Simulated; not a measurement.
# Carriers in TiO2, part 2 of 3

Wanted: the gap, valleys, effective masses and constant-relaxation-time transport of TiO2.

DFT PBEsol, scalar-relativistic, plane waves, PAW; PAW set soft_1.

So far, gap on the ground-state mesh (eV): step 2 (a first look on a coarse mesh) 1.58; step 3 (relaxing cell and atoms, k-mesh 8×8×8, smearing width 0.02 eV) 1.60. The relaxed cell has a = 8.664, c = 3.763 Å (conventional setting).

## 4. Tight relaxation

The runs that follow take small differences, which need a base closer to rest than an ordinary relaxation gives.

Contents of input.yaml:

```yaml
crystal:
  lattice:
    - [-4.3318127756, 4.3318127756, 1.8812586819]
    - [4.3318127756, -4.3318127756, 1.8812586819]
    - [4.3318127756, 4.3318127756, -1.8812586819]
  atoms:
    - { symbol: Ti, position: [0.2921977371, 0.0027693953, 0.2949671325] }
    - { symbol: Ti, position: [0.0027693953, 0.7078022629, 0.7105716582] }
    - { symbol: Ti, position: [0.9972306047, 0.2921977371, 0.2894283418] }
    - { symbol: Ti, position: [0.7078022629, 0.9972306047, 0.7050328675] }
    - { symbol: O, position: [0.499030545, 0.1510401594, 0.6500707044] }
    - { symbol: O, position: [0.1614838997, 0.84017614, 0.0016600397] }
    - { symbol: O, position: [0.1510401594, 0.500969455, 0.6520096144] }
    - { symbol: O, position: [0.15982386, 0.1614838997, 0.3213077596] }
    - { symbol: O, position: [0.84017614, 0.8385161003, 0.6786922404] }
    - { symbol: O, position: [0.8489598406, 0.499030545, 0.3479903856] }
    - { symbol: O, position: [0.8385161003, 0.15982386, 0.9983399603] }
    - { symbol: O, position: [0.500969455, 0.8489598406, 0.3499292956] }
kpoints:
  mp_grid: { grid: [8, 8, 8] }
hamiltonian:
  xc: pbesol
  pseudopotentials: { kind: paw, paw: { folder: soft_1 }, xc_functional: pbe }
scf:
  occupations: { method: fixed }
output:
  forces: true
  stress: true
  eigenvalues: true
basis:
  ecutwfc: 600.0
relax:
  adjacent_minimum: "off"
  f_tol: 0.001
  max_steps: 60
  cell: { stress_tol: 0.01 }
```

Launch:

```
> dft run input.yaml --threads 4 --pin off --max-ram 10240MiB --backend cpu --events-out ev --progress --plain --runs-dir out
```

Numbers of over 12 decimals in the logs are rounded to 6 here.

The program printed:

```text
[...]
Crystal: 12 atoms, lattice volume = 141.204 Å³
Basis set: ecut = 600 eV, 4743 PW (Γ), exchange–correlation on 108×108×108 points (8 copies of the dense FFT grid, shifted against one another)
Bands: 60, of which v1, the nominal top of the filled ones, is band 48 counted from 1 (47 counted from 0)
Symmetry: 8 space group operations
[...]
k-points: 78 of 512
[...]
- { symbol: O, position: [0.498119, 0.151097, 0.649217] }
    - { symbol: O, position: [0.162208, 0.840948, 0.00315635] }
    - { symbol: O, position: [0.151097, 0.501881, 0.652978] }
    - { symbol: O, position: [0.159052, 0.162208, 0.321260] }
    - { symbol: O, position: [0.840948, 0.837792, 0.678740] }
    - { symbol: O, position: [0.848903, 0.498119, 0.347022] }
    - { symbol: O, position: [0.837792, 0.159052, 0.996844] }
    - { symbol: O, position: [0.501881, 0.848903, 0.350783] }
[key lines of the parts left out:]
SCF converged after 5 iterations
Free energy (F): -14399.043749 eV
Fermi energy:    6.777681 eV
P = ⅓ Tr σ = 0.0044 GPa (0.044 kbar)
```

It took 5.5 min on 4 threads of Arm Neoverse V1, shared host; peak memory 1.2 GiB; 22 min of CPU time.

The steps of the relaxation:

| step | energy less that of the first step (eV) | largest force component (eV/Å) | pressure (GPa) | volume (Å³) |
| --- | --- | --- | --- | --- |
| 1 | 0.0000 | 0.0013 | 0.00 | 141.20 |
| 2 | 0.0000 | 0.0014 | 0.00 | 141.20 |
| 3 | 0.0000 | 0.0015 | 0.00 | 141.20 |
| 4 | 0.0000 | 0.0015 | 0.00 | 141.20 |
| 5 | 0.0000 | 0.0020 | 0.00 | 141.20 |
| 6 | 0.0000 | 0.0074 | 0.01 | 141.20 |
| 7 | 0.0000 | 0.0116 | -0.06 | 141.26 |
| 8 | -0.0001 | 0.0023 | 0.01 | 141.21 |
| 9 | -0.0001 | 0.0020 | -0.01 | 141.23 |
| 10 | -0.0001 | 0.0071 | 0.04 | 141.20 |
| 11 | -0.0001 | 0.0002 | 0.00 | 141.22 |
| 12 | -0.0001 | 0.0009 | -0.01 | 141.22 |
| 13 | -0.0001 | 0.0005 | 0.00 | 141.22 |
| 14* | -0.0001 | 0.0005 | 0.00 | 141.22 |

Relaxation steps marked * repeat the geometry before them on a plane-wave basis chosen anew for their cell, so energy and pressure can jump there. Relaxation steps 7, 10 were tried and not accepted.

Forces are held to the 8 operations that the run works with; a distortion that breaks them can't arise in this run.

```csv
"conventional cell, symmetrised",before,after,change
a (Å),8.664,8.665,+0.0 %
b (Å),8.664,8.665,+0.0 %
c (Å),3.763,3.761,-0.0 %
volume (Å³/atom),11.77,11.77,+0.0 %
```

The atoms that moved most (Å, as changes of fractional coordinates times the final cell):

```
atom      dx      dy     dz  length
 Ti4  -0.022   0.000  0.000   0.022
 Ti1   0.022   0.000  0.000   0.022
 Ti2   0.000   0.022  0.000   0.022
 Ti3   0.000  -0.022  0.000   0.022
 O11  -0.007  -0.006  0.000   0.009
  O9  -0.006   0.007  0.000   0.009
  O6   0.007   0.006  0.000   0.009
  O8   0.006  -0.007  0.000   0.009
```

Numbers from this step:

```yaml
pressure: 0.004434 GPa
gap_on_the_ground_state_mesh: 1.639 eV
direct_gap_on_the_ground_state_mesh: 2.349 eV
```

## 5. Band mesh and path

A mesh of 8×8×8 points at fixed density shows where the extrema lie and feeds the interpolation.

Contents of input.yaml:

```yaml
crystal:
  lattice:
    - [-4.3326415323, 4.3326415323, 1.8807270685]
    - [4.3326415323, -4.3326415323, 1.8807270685]
    - [4.3326415323, 4.3326415323, -1.8807270685]
  atoms:
    - { symbol: Ti, position: [0.2921704594, 0.005280924, 0.2974513835] }
    - { symbol: Ti, position: [0.005280924, 0.7078295406, 0.7131104646] }
    - { symbol: Ti, position: [0.994719076, 0.2921704594, 0.2868895354] }
    - { symbol: Ti, position: [0.7078295406, 0.994719076, 0.7025486165] }
    - { symbol: O, position: [0.4981192655, 0.151097424, 0.6492166895] }
    - { symbol: O, position: [0.1622081078, 0.8409482415, 0.0031563493] }
    - { symbol: O, position: [0.151097424, 0.5018807345, 0.6529781585] }
    - { symbol: O, position: [0.1590517585, 0.1622081078, 0.3212598664] }
    - { symbol: O, position: [0.8409482415, 0.8377918922, 0.6787401336] }
    - { symbol: O, position: [0.848902576, 0.4981192655, 0.3470218415] }
    - { symbol: O, position: [0.8377918922, 0.1590517585, 0.9968436507] }
    - { symbol: O, position: [0.5018807345, 0.848902576, 0.3507833105] }
kpoints:
  mp_grid: { grid: [8, 8, 8] }
  band_path:
    path:
      - [[0.0, 0.0, 0.0], [-0.5, 0.5, 0.0], [-0.5, 0.5, 0.5], [0.0, 0.0, 0.0], [-0.29710706, -0.29710706, 0.29710706]]
      - [[-0.70289294, 0.29710706, 0.70289294], [-0.5, 0.5, 0.5]]
      - [[-0.5, 0.5, 0.0], [-0.75, 0.25, 0.25], [-0.5, 0.0, 0.5], [0.0, 0.0, 0.0]]
    npoints: 8
hamiltonian:
  xc: pbesol
  pseudopotentials: { kind: paw, paw: { folder: soft_1 }, xc_functional: pbe }
scf:
  occupations: { method: gaussian, width: 0.01 }
  n_extra_bands: 18
output:
  eigenvalues: true
  boltztrap: { nscf_kmesh: [8, 8, 8] }
basis:
  ecutwfc: 600.0
checkpoint:
  read: start.run
  write: ck
  compress: false
  write_wavefunctions: false
  write_every: 100000
```

The program printed:

```text
Warning: checkpoint.read: basis.xc_grid differs: saved 2, current 1 (points along each axis for each point of the dense box; where the key is left out runs that use forces, runs that use the stress, dielectric runs by a finite field, finite-displacement phonons, runs of phonons.displacement_patterns under a GGA or a meta-GGA, phonons by method: dfpt, dielectric runs by the response, runs on support functions, runs on [...]
[...]
Crystal: 12 atoms, lattice volume = 141.218 Å³
Basis set: ecut = 600 eV, 4743 PW (Γ)
Bands: 66, of which v1, the nominal top of the filled ones, is band 48 counted from 1 (47 counted from 0)
Symmetry: 8 space group operations
[...]
k-points: 78 of 512
[...]
SCF iter   2: F=-14399.043884 eV  HF=-14399.043884 eV  |F-HF|=3.04e-10  |Δ(HF+E_count)|=   5.61e-7  Δρ=7.19e-7  dr2=2.90e-10  ethr=1.00e-12  ⟨swp⟩=5.9  Hψ=16340  notcnv=0
SCF 1 converged in 2 iterations: F = -14399.043884 eV  dr2 = 2.90e-10
[...]
NSCF: frozen V_eff on 67 k-points
[...]
SCF converged after 2 iterations
Free energy (F): -14399.043884 eV
[...]
Internal energy: -14399.043884 eV  (E = F + TS)
E sigma→0 (E₀):  -14399.043884 eV
Fermi energy:    7.597370 eV
[...]
--- Band table (eV; the first three rows and the last of 78) ---
  k-point 0: bands = [... 44 lower, 5.8393, 5.8441, 5.8441, 6.0682, 8.4171, 9.8549, 9.8549, 9.9280, ... 14 higher]
  k-point 1: bands = [... 44 lower, 5.7564, 5.8152, 5.8607, 6.1140, 8.4795, 9.8199, 9.8320, 9.8845, ... 14 higher]
  k-point 2: bands = [... 44 lower, 5.6213, 5.7933, 5.8681, 6.1401, 8.6534, 9.6954, 9.7080, 9.9656, ... 14 higher]
  k-point 77: bands = [... 44 lower, 5.5799, 5.6235, 5.6235, 6.7777, 9.6788, 9.6788, 9.7420, 9.9299, ... 14 higher]
```

Run time: 37 s. Hardware: 4 threads; peak memory 1.2 GiB; 2.4 min of CPU time.

Numbers from this step:

| Property | Result |
| --- | --- |
| free energy | -14399.0439 eV |

Electronic bands along the path, in eV, zero at the Fermi level of the run; v1 is the highest filled band, c1 the lowest empty one:

```
     point     v4     v3     v2     v1    c1    c2    c3    c4
         Γ  -1.76  -1.75  -1.75  -1.53  0.82  2.26  2.26  2.33
   halfway  -1.98  -1.80  -1.73  -1.46  1.06  2.10  2.11  2.37
         X  -1.98  -1.78  -1.74  -1.50  1.49  1.75  1.97  2.52
   halfway  -1.99  -1.98  -1.83  -1.07  1.71  1.87  2.03  2.47
         M  -2.02  -1.97  -1.97  -0.82  2.08  2.08  2.15  2.33
   halfway  -1.98  -1.87  -1.82  -1.21  1.28  2.02  2.17  2.32
         Γ  -1.76  -1.75  -1.75  -1.53  0.82  2.26  2.26  2.33
   halfway  -2.05  -1.53  -1.53  -1.43  2.19  2.20  2.34  2.34
         Z  -1.82  -1.30  -1.30  -1.13  1.86  2.44  2.44  2.80
jump to Z0  -1.82  -1.30  -1.30  -1.13  1.86  2.44  2.44  2.80
   halfway  -1.96  -1.41  -1.41  -0.92  2.01  2.22  2.22  2.55
         M  -2.02  -1.97  -1.97  -0.82  2.08  2.08  2.15  2.33
 jump to X  -1.98  -1.78  -1.74  -1.50  1.49  1.75  1.97  2.52
   halfway  -1.76  -1.53  -1.51  -1.27  1.84  2.02  2.28  2.36
         P  -2.04  -1.94  -1.83  -1.02  1.83  2.37  2.37  2.60
   halfway  -1.77  -1.73  -1.68  -1.08  1.93  2.40  2.42  2.58
         N  -1.64  -1.56  -1.51  -1.19  2.07  2.44  2.50  2.58
   halfway  -2.05  -1.46  -1.45  -1.39  1.94  2.17  2.26  2.29
         Γ  -1.76  -1.75  -1.75  -1.53  0.82  2.26  2.26  2.33
```

The path shows an indirect gap of 1.64 eV (valence top at M, conduction bottom at Γ). The least direct gap is 2.35 eV.

## 6. Curvature at the band edges

Central differences along 13 directions give the curvature at each extremum. Two step lengths are used, which the caption names.

input.yaml, as its differences from that of step 5:

```diff
@@ -20,8 +20,2 @@
   mp_grid: { grid: [8, 8, 8] }
-  band_path:
-    path:
-      - [[0.0, 0.0, 0.0], [-0.5, 0.5, 0.0], [-0.5, 0.5, 0.5], [0.0, 0.0, 0.0], [-0.29710706, -0.29710706, 0.29710706]]
-      - [[-0.70289294, 0.29710706, 0.70289294], [-0.5, 0.5, 0.5]]
-      - [[-0.5, 0.5, 0.0], [-0.75, 0.25, 0.25], [-0.5, 0.0, 0.5], [0.0, 0.0, 0.0]]
-    npoints: 8
 hamiltonian:
@@ -34,3 +28,13 @@
   eigenvalues: true
-  boltztrap: { nscf_kmesh: [8, 8, 8] }
+  eigenstates:
+    kpoints:
+      - [0.0, 0.0, 0.0]
+      - [-0.005516491, 0.005516491, 0.005516491]
+      - [0.005516491, -0.005516491, 0.005516491]
+      - [0.002394616, 0.002394616, -0.002394616]
+      - [0.0, 0.0, 0.007801496]
+      - [-0.007801496, 0.007801496, 0.0]
+      - [-0.002207499, 0.005593997, 0.002207499]
+      - [-0.005593997, 0.002207499, 0.005593997]
+      [... 151 more points cut here ...]
 basis:
```

The program printed:

```text
[...]
Crystal: 12 atoms, lattice volume = 141.218 Å³
Basis set: ecut = 600 eV, 4743 PW (Γ)
Bands: 66, of which v1, the nominal top of the filled ones, is band 48 counted from 1 (47 counted from 0)
Symmetry: 8 space group operations
[...]
k-points: 78 of 512
[...]
SCF iter   2: F=-14399.043884 eV  HF=-14399.043884 eV  |F-HF|=3.04e-10  |Δ(HF+E_count)|=   5.61e-7  Δρ=7.19e-7  dr2=2.90e-10  ethr=1.00e-12  ⟨swp⟩=5.9  Hψ=16340  notcnv=0
SCF 1 converged in 2 iterations: F = -14399.043884 eV  dr2 = 2.90e-10
[...]
SCF converged after 2 iterations
Free energy (F): -14399.043884 eV
[...]
Internal energy: -14399.043884 eV  (E = F + TS)
E sigma→0 (E₀):  -14399.043884 eV
Fermi energy:    7.597370 eV
[...]
--- Band table (eV; the first three rows and the last of 78) ---
  k-point 0: bands = [... 44 lower, 5.8393, 5.8441, 5.8441, 6.0682, 8.4171, 9.8549, 9.8549, 9.9280, ... 14 higher]
  k-point 1: bands = [... 44 lower, 5.7564, 5.8152, 5.8607, 6.1140, 8.4795, 9.8199, 9.8320, 9.8845, ... 14 higher]
  k-point 2: bands = [... 44 lower, 5.6213, 5.7933, 5.8681, 6.1401, 8.6534, 9.6954, 9.7080, 9.9656, ... 14 higher]
  k-point 77: bands = [... 44 lower, 5.5799, 5.6235, 5.6235, 6.7777, 9.6788, 9.6788, 9.7420, 9.9299, ... 14 higher]
```

Wall time 47 s (4 threads); peak memory 1.4 GiB; 3.1 min of CPU time.

Numbers from this step:

| Quantity | Value |
| --- | --- |
| gap | 1.639 eV |
| least direct gap at the extrema | 2.349 eV |

Principal masses from central differences at 0.008 and 0.03 1/Å; none where several bands meet, where no mass tensor could be fitted or where the gap at the point is too small for a parabola. Band extrema:

| band | point | k1 | k2 | k3 | valleys in the zone | degeneracy | E - E_VBM (eV) | direct gap there (eV) | m1 (m_e) | m2 (m_e) | m3 (m_e) | DOS mass of one valley (m_e) | conductivity mass (m_e) | non-parabolicity (1/eV) |
| --- | --- | --- | --- | --- | --- | --- | --- | --- | --- | --- | --- | --- | --- | --- |
| conduction | Γ | 0 | 0 | 0 | 1 | 1 | 1.639 | 2.349 | 0.392 | 0.986 | 0.986 | 0.725 | 0.655 | - |
| valence | M | -0.5 | -0.5 | -0.5 | 1 | 1 | 0 | 2.901 | 0.919 | 0.919 | 3.95 | 1.49 | 1.24 | - |
| valence | P | 0.25 | 0.25 | 0.25 | 2 | 1 | -0.1974 | 2.848 | 1.94 | 1.94 | 4.51 | 2.57 | 2.4 | - |

Cartesian directions of the cell. Directional masses, by row:

| band | point | branch from the edge | offset from the edge (eV) | m along 100 (m_e) | m along 010 (m_e) | m along 001 (m_e) | m along 110 (m_e) | m along 101 (m_e) | m along 011 (m_e) | m along 111 (m_e) |
| --- | --- | --- | --- | --- | --- | --- | --- | --- | --- | --- |
| conduction | Γ | 1 | 0 | 0.985 | 0.985 | 0.392 | 0.985 | 0.561 | 0.561 | 0.656 |
| valence | M | 1 | 0 | 0.92 | 0.92 | 3.97 | 0.919 | 1.49 | 1.49 | 1.23 |
| valence | P | 1 | 0 | 1.94 | 1.94 | 4.49 | 1.94 | 2.72 | 2.72 | 2.4 |

The band alignment (eV, zero at the valence-band maximum):

```csv
,energy (eV)
conduction Γ,1.64
valence M,0.00
valence P,-0.20
```

The refined gap is 1.639 eV, within a few meV of the value on the ground-state mesh.

(Part 2 of 3 ends here.)

[Launcher and loader lines and one remark on files are left out of these logs.]

[Logs are printed without paths, hosts, clocks, repeated set-up lines and the standing remarks that a program may print on its own settings, such as how far it seeks lower states.]

[Hosts, paths, dates, database ids (printed as entryN), source tags and the programs' standing remarks are cut or masked in the printed files.]
